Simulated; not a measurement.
# Optical response of a layer of GeSe2 (model structure), part 2 of 2

Wanted: the polarisability per area and the absorbance of a GeSe2 (model structure) sheet. The structure is a model built here, which may or may not match a known phase.

DFT, PBE, plane-wave PAW, default files, scalar-relativistic, independent-particle optical response without local fields.

So far: The structure; Relaxation.

**3. Ground state and bands**

First the ground state: is it a metal or has it a gap?

This step: DFT, PBE, plane-wave PAW, default files, scalar-relativistic, ground state.

The cell differs from the one that the last finished run ended in (c 29.880 → 18.070 Å).

File input.yaml:

```yaml
crystal:
  lattice:
    - [3.7162513951, 0.0, 0.0]
    - [0.0, 3.7162513951, 0.0]
    - [0.0, 0.0, 18.07]
  atoms:
    - { symbol: Se, position: [0.0, 0.0, 0.5848356425] }
    - { symbol: Se, position: [0.5, 0.5, 0.4151643575] }
    - { symbol: Ge, position: [0.0, 0.5, 0.5] }
kpoints:
  mp_grid: { grid: [7, 7, 1] }
  band_path:
    path: [[0.5, 0.5, 0.0], [0.0, 0.0, 0.0], [0.0, 0.5, 0.0], [0.5, 0.5, 0.0]]
    npoints: 20
scf:
  occupations: { method: fermi_dirac, width: 0.05 }
  n_extra_bands: 7
hamiltonian:
  xc: pbe
  pseudopotentials: { kind: paw }
output:
  forces: true
  stress: true
  populations: true
  write_bands: true
  write_density: true
  write_potential: true
  elf: true
  volumetric_format: npy
```

Command:

```
dft run input.yaml --threads 4 --pin off --max-ram 8192MiB --backend cpu --events-out ev --progress --plain --runs-dir out
```

Numbers of over 12 decimals in the logs are rounded to 6 here.

What it wrote:

```text
[...]
Crystal: 3 atoms, lattice volume = 249.556 Å³
Basis set: ecut = 420 eV, 4877 PW (Γ), exchange–correlation on 50×50×250 points (8 copies of the dense FFT grid, shifted against one another)
Bands: 30, of which v1, the nominal top of the filled ones, is band 23 counted from 1 (22 counted from 0)
Symmetry: 8 space group operations
[...]
k-points: 10 of 49
[...]
SCF iter   1: F=—  HF=-15233.758719 eV  |F-HF|=—  |Δ(HF+E_count)|=         —  Δρ=9.65e-4  dr2=4.92e-3  ethr=1.77e-3  ⟨swp⟩=6.6  Hψ=1371  notcnv=0  defer=2
[...]
SCF iter   7: F=-15233.757697 eV  HF=-15233.757697 eV  |F-HF|=1.09e-8  |Δ(HF+E_count)|=   7.74e-7  Δρ=1.66e-6  dr2=6.77e-9  ethr=2.17e-10  ⟨swp⟩=15.4  Hψ=2245  notcnv=0
SCF 1 converged in 7 iterations: F = -15233.757697 eV  dr2 = 6.77e-9
[...]
NSCF: frozen V_eff on 61 k-points
WARN: The output density's exchange-correlation potential varies sharply where the density is thin. Do not read a vacuum level from v_tot or v_xc, or from such a field of the output density. On a cell that repeats whose density bears no net charge and no dipole along the vacuum's axis use v_es (v_loc + v_h of the components); under efield.dipole_correction with no amplitude use v_es + v_field, which holds any externa [...]
SCF converged after 7 iterations
Free energy (F): -15233.757697 eV
[...]
Internal energy: -15233.757529 eV  (E = F + TS)
E sigma→0 (E₀):  -15233.757613 eV
Entropy (-TS):   -0.000168 eV (-0.056 meV/atom)
Fermi energy:    -0.875921 eV
[...]
--- Forces (eV/Å), atoms counted from 1 ---
  atom   1  Se    -0.00000000     0.00000000    -0.01215729
  atom   2  Se     0.00000000     0.00000000     0.01215729
  atom   3  Ge     0.00000000     0.00000000     0.00000000
  max |Σ_I F_I| component: 2.42e-27 eV/Å
--- Stress (GPa, compression-positive) ---
       -0.013734       0.000000       0.000000
        0.000000      -0.013734       0.000000
        0.000000       0.000000      -0.023941
  P = ⅓ Tr σ = -0.0171 GPa (-0.171 kbar)
--- Band table (eV; the first three rows and the last of 10) ---
  k-point 0: bands = [... 19 lower, -4.1512, -3.4200, -1.5993, -1.5993, -0.6171, 0.2555, 3.1546, 3.4638, ... 3 higher]
  k-point 1: bands = [... 19 lower, -4.0700, -3.4843, -2.1607, -1.5295, -0.3197, 1.2840, 2.8566, 3.5015, ... 3 higher]
  k-point 2: bands = [... 19 lower, -3.9781, -3.8752, -2.7802, -1.3592, -0.2828, 2.1791, 3.0604, 3.3059, ... 3 higher]
  k-point 9: bands = [... 19 lower, -4.6161, -4.4462, -3.7434, -2.8576, -0.0511, 1.7488, 1.7823, 4.9021, ... 3 higher]
--- Löwdin populations: 3 sites ---
  site symbol       q [e]
     0     Se     16.1597
     1     Se     16.1597
     2     Ge     13.5485
  spilling = 0.002870 (of n_electrons = 46.000000)
```

Elapsed: 1.9 s, on 4 threads of AMD EPYC 9R45, shared host; peak memory 0.71 GiB; 6.8 s of CPU time.

Reading the cycles: dr2 is the Hartree energy of the density residual (eV), the measure of convergence; HF is the Harris–Foulkes estimate of the energy, which meets the free energy F at convergence.

Numbers from this step:

- free energy: -15233.7577 eV
- Fermi energy: -0.8759 eV
- gap by band count: 0.5876 eV
- electrons: 46
- symmetry operations: 8
- gap on the path: 0.5633 eV
- least direct gap on the path: 0.8148 eV

There is a gap, 0.56 eV on the path, so no carriers' term is needed. The cell is left with forces up to 0.01 eV/Å after its relaxation.

Electronic bands along the path, in eV, zero at the Fermi level; v1 is the highest filled band, c1 the lowest empty one:

```tsv
point	v4	v3	v2	v1	c1	c2	c3	c4
M	-3.60	-3.60	-3.05	-2.08	0.77	2.50	2.50	5.76
halfway	-4.07	-3.07	-2.04	-1.39	1.68	3.24	3.35	4.88
Γ	-3.27	-2.54	-0.72	-0.72	0.26	1.13	4.03	4.34
halfway	-3.05	-2.94	-1.79	-0.53	0.60	3.08	3.67	4.28
X	-3.63	-2.80	-2.31	-0.30	0.51	3.40	3.77	3.89
halfway	-4.29	-3.36	-2.42	-1.48	1.17	2.85	3.38	5.33
M	-3.60	-3.60	-3.05	-2.08	0.77	2.50	2.50	5.76
```

ELF in the ca plane at fractional y = 0.500, with atoms of Se and Ge within 0.2 Å of it. It is the smooth field of the valence electrons, not physical close to the nuclei.

Ten even steps from '0' (0.00) to '9' (0.83), each cell a mean:
```
00000000000000001134310232100000000000000000
00000000000000245667643332000000000000000000
00000000000002578888864321000000000000000000
00000000000013699746763100000000000000000000
00000000000013799624763000000000000000000000
00000000000002689867874210000000000000000000
00000000000001367888864331000000000000000000
00000000000000023456522332000000000000000000
00000000000000000023300132100000000000000000
```
Atoms in or near the plane, at fractional coordinates: Se at (0.42, 0.50), Ge at (0.50, 0.00).

Valence density in the ca plane at fractional y = 0.500, with atoms of Se and Ge within 0.2 Å of it. It is the smooth field of the valence electrons, not physical close to the nuclei.

Values in e/Å³, 5 rows by 16 columns, each cell a mean:
```
 0  0  0  0  0  0  0  2  4  0  0  0  0  0  0  0
 0  0  0  0  0  0  3  1  0  0  0  0  0  0  0  0
 0  0  0  0  0  0 14  2  0  0  0  0  0  0  0  0
 0  0  0  0  0  0  1  1  0  0  0  0  0  0  0  0
 0  0  0  0  0  0  0  4  8  0  0  0  0  0  0  0
```
Atoms in or near the plane, at fractional coordinates: Se at (0.42, 0.50), Ge at (0.50, 0.00).

**4. Spectrum**

The spectrum is a sum over vertical transitions between filled and empty bands at the fixed density, so many empty bands are needed.

This step: DFT, PBE, plane-wave PAW, default files, scalar-relativistic, independent-particle optical response without local fields.

input.yaml, the sections that differ from step 3:

```yaml
kpoints:
  mp_grid: { grid: [7, 7, 1] }
scf:
  occupations: { method: fixed }
output:
  optics:
    e_range: [0, 12]
    de: 0.05
    sigma: 0.1
    nscf_kmesh: { grid: [14, 14, 1] }
    bands: { spectra_wanted_up_to: 12 }
# crystal, hamiltonian: as in step 3
```

What it wrote:

```text
[...]
Crystal: 3 atoms, lattice volume = 249.556 Å³
Basis set: ecut = 420 eV, 4877 PW (Γ)
Bands: 28, of which v1, the nominal top of the filled ones, is band 23 counted from 1 (22 counted from 0)
Symmetry: 8 space group operations
[...]
k-points: 10 of 49
[...]
SCF iter   1: F=—  HF=-15233.758399 eV  |F-HF|=—  |Δ(HF+E_count)|=         —  Δρ=9.43e-4  dr2=5.08e-3  ethr=1.77e-3  ⟨swp⟩=5.2  Hψ=1039  notcnv=0  defer=28
[...]
SCF iter  10: F=-15233.757663 eV  HF=-15233.757663 eV  |F-HF|=5.46e-12  |Δ(HF+E_count)|=  1.46e-11  Δρ=1.91e-8  dr2=1.13e-12  ethr=1.00e-12  ⟨swp⟩=10.3  Hψ=1092  notcnv=0
SCF 1 converged in 10 iterations: F = -15233.757663 eV  dr2 = 1.13e-12
[...]
output.optics: what the bands over the 60 summed would add to eps1, eps2 and the energy-loss function is held between a lower and an upper bound (8 Lanczos steps). eps1, eps2 and their loss function (loss_summed_bands) are given on every row as the summed bands alone make them. Along an axis, on a row where the two bounds hold the loss function to about 1 % of the greater of itself and 0.5 % of |1/eps|, its cell (loss_completed) is given, with the completed eps1 and eps2 that it is formed of (a cell that is left empty reads nan in the table and null in the record). The two bounds hold it so along every axis on all 241 rows up to 12.000 eV. [rest of the remark cut]
SCF converged after 10 iterations
Free energy (F): -15233.757663 eV
[...]
Internal energy: -15233.757663 eV  (E = F + TS)
E sigma→0 (E₀):  -15233.757663 eV
Fermi energy:    -1.204513 eV
[...]
--- Band table (eV; the first three rows and the last of 10) ---
  k-point 0: bands = [... 19 lower, -4.1511, -3.4199, -1.5991, -1.5991, -0.6170, 0.2556, 3.1512, 3.4662, ... 1 higher]
  k-point 1: bands = [... 19 lower, -4.0699, -3.4842, -2.1605, -1.5293, -0.3196, 1.2841, 2.8573, 3.4963, ... 1 higher]
  k-point 2: bands = [... 19 lower, -3.9780, -3.8751, -2.7801, -1.3590, -0.2827, 2.1793, 3.0607, 3.3059, ... 1 higher]
  k-point 9: bands = [... 19 lower, -4.6160, -4.4461, -3.7432, -2.8574, -0.0510, 1.7489, 1.7824, 4.9023, ... 1 higher]
```

Run time: 11 s. Hardware: 4 threads; peak memory 1.3 GiB.

Read-outs, printed or worked out from the files:

| Quantity | Value |
| --- | --- |
| static polarisability along x | 3.497 Å |
| onset (0.5 % absorbance, or the direct gap if higher) | 0.9902 eV |
| strongest absorbance peak | 4.579 eV |
| peak absorbance | 20.26 % |
| least direct gap on the mesh | 0.8147 eV |
| bands summed | 60 |
| spectra valid up to | 17.11 eV |
| program's estimate of the k-sum error in Im epsilon | 0.17 % |
| electrons in the f-sum | 15.88 |

The absorbance of the free sheet, E ∥ x or y has structure finer than the step of the table below, so its rows give means over 0.25 eV, whole bins alone (the curve runs from 0 to 12 eV). Peaks (eV: height): 3.650: 18.7, 4.600: 20.1, 5.550: 10.8, 6.300: 15.0, 7.200: 16.8, 9.100: 10.8, 10.950: 8.04.

Table of absorbance of the free sheet, E ∥ x or y by photon energy; means over each step:

```tsv
photon energy (eV)	absorbance of the free sheet, E ∥ x or y (%)
0.50	0
0.75	0.0171
1.00	0.593
1.25	1.24
1.50	0.368
1.75	0.152
2.00	0.178
2.25	0.147
2.50	0.337
2.75	1.00
3.00	1.05
3.25	3.58
3.50	13.1
3.75	16.7
4.00	11.7
4.25	12.2
4.50	18.3
4.75	13.2
5.00	6.74
5.25	7.05
5.50	9.76
5.75	7.01
6.00	6.73
6.25	12.9
6.50	10.3
6.75	9.76
7.00	11.9
7.25	16.1
7.50	13.0
7.75	12.4
8.00	13.1
8.25	11.8
8.50	8.14
8.75	8.67
9.00	9.80
9.25	9.48
9.50	7.10
9.75	6.68
10.00	6.58
10.25	5.41
10.50	5.65
10.75	6.70
11.00	7.47
11.25	5.22
11.50	6.19
11.75	5.98
```

The Im polarisability per area, E ∥ x or y has structure finer than the step of the table below, so its rows give means over 0.25 eV, whole bins alone (the curve runs from 0 to 12 eV). Peaks (eV: height): 1.200: 2.07, 3.650: 10.1, 4.550: 8.74, 5.550: 3.42, 6.300: 4.44, 7.200: 4.46.

Im polarisability per area, E ∥ x or y against photon energy; means over each step:

```tsv
photon energy (eV)	Im polarisability per area, E ∥ x or y (Å)
0.50	1.6e-5
0.75	0.0316
1.00	0.897
1.25	1.61
1.50	0.397
1.75	0.137
2.00	0.141
2.25	0.103
2.50	0.211
2.75	0.576
3.00	0.561
3.25	1.82
3.50	6.93
3.75	8.57
4.00	5.25
4.25	5.15
4.50	7.95
4.75	5.18
5.00	2.28
5.25	2.27
5.50	3.10
5.75	2.07
6.00	1.89
6.25	3.76
6.50	2.80
6.75	2.52
7.00	3.06
7.25	4.20
7.50	3.15
7.75	2.89
8.00	2.97
8.25	2.57
8.50	1.64
8.75	1.71
9.00	1.90
9.25	1.79
9.50	1.27
9.75	1.16
10.00	1.11
10.25	0.880
10.50	0.898
10.75	1.05
11.00	1.16
11.25	0.771
11.50	0.904
11.75	0.852
```

Re polarisability per area, E ∥ x or y against photon energy:

photon energy (eV), Re polarisability per area, E ∥ x or y (Å) and a bar from the least value:
```
     0.00       3.50 #################
     0.25       3.53 #################
     0.50       3.63 #################
     0.75       3.91 ##################
     1.00       4.61 ####################
     1.25       2.76 ###############
     1.50       2.77 ###############
     1.75       3.29 #################
     2.00       3.60 #################
     2.25       3.99 ##################
     2.50       4.56 ####################
     2.75       5.13 #####################
     3.00       5.68 ######################
     3.25       8.67 ##############################
     3.50       8.88 ##############################
     3.75       1.79 #############
     4.00       1.59 #############
     4.25       2.56 ###############
     4.50       1.60 #############
     4.75      -3.62 
     5.00      -1.22 ######
     5.25       0.16 #########
     5.50       0.31 #########
     5.75      -0.57 #######
     6.00       1.22 ############
     6.25       1.39 ############
     6.50      -0.73 #######
     6.75       0.45 ##########
     7.00       1.00 ###########
     7.25      -0.45 ########
     7.50      -1.12 ######
     7.75      -1.06 ######
     8.00      -1.20 ######
     8.25      -2.03 ####
     8.50      -1.58 #####
     8.75      -1.15 ######
     9.00      -0.98 ######
     9.25      -1.60 #####
     9.50      -1.48 #####
     9.75      -1.34 #####
    10.00      -1.28 ######
    10.25      -1.22 ######
    10.50      -0.84 #######
    10.75      -0.83 #######
    11.00      -1.14 ######
    11.25      -1.10 ######
    11.50      -0.94 ######
    11.75      -1.08 ######
    12.00      -1.01 ######
```

**5. Static response with local fields**

Perturbation theory gives the static response with local fields and the functional's kernel, and it needs no empty bands.

This step: DFT, PBE, plane-wave PAW, default files, scalar-relativistic, static field response by perturbation theory with local fields.

input.yaml, the sections that differ from step 4:

```yaml
crystal:
  lattice:
    - [3.7162513951, 0.0, 0.0]
    - [0.0, 3.7162513951, 0.0]
    - [0.0, 0.0, 18.07]
  atoms:
    - { symbol: Se, position: [0.0, 0.0, 0.5848356425] }
    - { symbol: Se, position: [0.5, 0.5, 0.4151643575] }
    - { symbol: Ge, position: [0.0, 0.5, 0.5] }
  periodic: [true, true, false]
dielectric: {}
# kpoints, scf, hamiltonian: as in step 4
# output: removed
```

What it wrote:

```text
[...]
Warning: crystal.symmetry: narrowed to the stabiliser of the run's FFT grids — unitary ops 8 → 4. A dielectric: run reduces its k-points by its symmetry operations and, unless it solves one direction alone, fills in the field directions that it does not solve by them, which is exact only for operations that map its FFT grids onto themselves: under any other, a row that it fills in would bear another direction's share of the grids' error, or an atom's Born charges a like atom's. Excluded: 4 operations. The run can therefore solve more perturbations, solve them on more k-points, or both, and cost more. [rest of the remark cut]
[...]
Crystal: 3 atoms, lattice volume = 413.376 Å³
Basis set: ecut = 420 eV, 8077 PW (Γ), exchange–correlation on 50×50×432 points (8 copies of the dense FFT grid, shifted against one another)
Bands: 28, of which v1, the nominal top of the filled ones, is band 23 counted from 1 (22 counted from 0)
Symmetry: 8 space group operations
k-points: 25 of 49 (irreducible under 1 space group operation, time reversal used)
[...]
SCF iter   1: F=—  HF=-15233.759913 eV  |F-HF|=—  |Δ(HF+E_count)|=         —  Δρ=7.23e-4  dr2=5.09e-3  ethr=1.77e-3  ⟨swp⟩=6.2  Hψ=2829  notcnv=0  defer=73
[...]
SCF iter   9: F=-15233.757674 eV  HF=-15233.757674 eV  |F-HF|=6.66e-10  |Δ(HF+E_count)|=  9.51e-10  Δρ=4.27e-8  dr2=6.27e-12  ethr=1.00e-12  ⟨swp⟩=15.4  Hψ=3314  notcnv=0
SCF 1 converged in 9 iterations: F = -15233.757674 eV  dr2 = 6.27e-12
[...]
DFPT response loops at Γ: preconditioner auto → none (the input reference at scf.mixing.eps_inf says where Resta's filter doesn't serve); β = 0.50; Broyden in place of MSR1
── the response to a field inside a basis, on 14×14×1 k-points: an SCF that follows is theirs, and a resumed run solves both again ──
Bands: 24, of which v1, the nominal top of the filled ones, is band 23 counted from 1 (22 counted from 0)
k-points: 49 of 196 (irreducible under 4 space group operations)
[...]
Eigensolver: Dense (49 Hₖ)
SCF iter   1: F=—  HF=-15233.751676 eV  |F-HF|=—  |Δ(HF+E_count)|=         —  Δρ=8.63e-5  dr2=2.24e-5  ethr=1.00e-1
[...]
SCF iter   4: F=-15233.751674 eV  HF=-15233.751674 eV  |F-HF|=7.46e-8  |Δ(HF+E_count)|=   6.07e-8  Δρ=2.37e-6  dr2=2.88e-8  ethr=1.15e-9
SCF 1 converged in 4 iterations: F = -15233.751674 eV  dr2 = 2.88e-8
[...]
SCF converged after 9 iterations
Free energy (F): -15233.757674 eV
[...]
Internal energy: -15233.757674 eV  (E = F + TS)
E sigma→0 (E₀):  -15233.757674 eV
Fermi energy:    -4.957163 eV
[...]
--- Band table (eV; the first three rows and the last of 25) ---
  k-point 0: bands = [... 19 lower, -7.9037, -7.1725, -5.3517, -5.3517, -4.3697, -3.4971, -0.5710 (-0.5723°), -0.3617, ... 1 higher]
  k-point 1: bands = [... 19 lower, -7.8225, -7.2369, -5.9132, -5.2819, -4.0723, -2.4686, -0.8980 (-0.8981°), -0.2258, ... 1 higher]
  k-point 2: bands = [... 19 lower, -7.7306, -7.6277, -6.5327, -5.1116, -4.0354, -1.5736, -0.6920 (-0.6919°), -0.4467, ... 1 higher]
  k-point 24: bands = [... 19 lower, -8.6101, -7.8871, -6.8969, -5.4782, -3.4435, -1.4286, -1.0177, -0.3163, ... 1 higher]
  ° read free of the cell's end (the report's vacuum.weakly_bound_levels)
--- Dielectric response (ions clamped): 3 representative field directions + reference, inside a basis on a mesh of 196 k-points (Σ response iterations 15) ---
  ε∞ (high-frequency dielectric tensor):
        2.313480     0.000000     0.000000
        0.000000     2.313480     0.000000
        0.000000     0.000000     1.166700
  α∞ (the layer's polarisability for a field applied outside it; Å, Gaussian; ε∞ is over the cell's 29.932 Å):
        3.128587     0.000000     0.000000
        0.000000     3.128587     0.000000
        0.000000     0.000000     0.397063
  Born effective charges Z* (e; rows j = field, columns β = displacement):
    site 0:
        -0.66306    0.00000    0.00000
         0.00000   -2.72839    0.00000
        -0.00000    0.00000   -0.12490
    site 1:
        -2.72839    0.00000   -0.00000
         0.00000   -0.66306    0.00000
        -0.00000    0.00000   -0.12490
    site 2:
         3.39145    0.00000   -0.00000
         0.00000    3.39145    0.00000
         0.00000    0.00000    0.24980
  Z* charge neutrality: 2.044e-3 e pre-enforcement
  solved inside a basis spanned on kpoints, on 14×14×1 k-points, its susceptibility summed on 14×14×2: ε∞ is read to err by 5.1e-3, Z* by 2.0e-2 e (field_mesh: kpoints solves on kpoints); Z* is corrected for what the basis lacks
```

Run time: 25 s. Hardware: 4 threads; peak memory 2 GiB; 93 s of CPU time.

Numbers from this step:

```
static polarisability along x : 3.129 Å
```

Polarisability per area with local fields (Å):

```
3.13 0.00 0.00
0.00 3.13 0.00
0.00 0.00 0.40
```

Diagonal elements. Born, by row:

```tsv
atom	Z*xx (e)	Z*yy (e)	Z*zz (e)
Se1	-0.663	-2.728	-0.125
Se2	-2.728	-0.663	-0.125
Ge3	3.391	3.391	0.25
```

The principal values of the polarisability per area with local fields are 0.40, 3.13 and 3.13 Å.

**6. What came out**

| Property | Result |
| --- | --- |
| gap on the path | 0.563 eV |
| least direct gap on the path | 0.815 eV |
| static polarisability along x | 3.50 Å |
| onset (0.5 % absorbance, or the direct gap if higher) | 0.990 eV |
| strongest absorbance peak | 4.58 eV |
| peak absorbance | 20.3 % |
| static polarisability along x (static response with local fields) | 3.13 Å |

**Reading.** At this level (PBE, independent particles) the GeSe2 sheet has a static in-plane polarisability of 3.50 Å (3.13 Å with local fields) and absorbs 0.1 % of green light at normal incidence. The gap is indirect (0.56 eV), so absorption without phonons can begin only at the direct gap of 0.81 eV. In the base run the highest peak of the absorbance is 20.3 % of normally incident light, at 4.58 eV (E ∥ x, up to 12 eV). With local fields and the functional's kernel the static response is 3.13 against 3.50 for independent particles (-11 %). In the base spectrum excitons and phonon-assisted transitions are missing, and so are local fields; PBE gaps are as a rule too small, which pulls the onset down and the polarisability up. In the base run ε includes the program's bounded estimate of what the bands above those summed add. In the base run the cell is 18.1 Å high, and the in-plane polarisability is (ε − 1) times that height over 4π; a run in another cell uses its own height.

[Logs are printed without paths, hosts, clocks, repeated set-up lines and the standing remarks that a program may print on its own settings, such as how far it seeks lower states.]

[Hosts, paths, dates, database ids (printed as entryN), source tags and the programs' standing remarks are cut or masked in the printed files.]
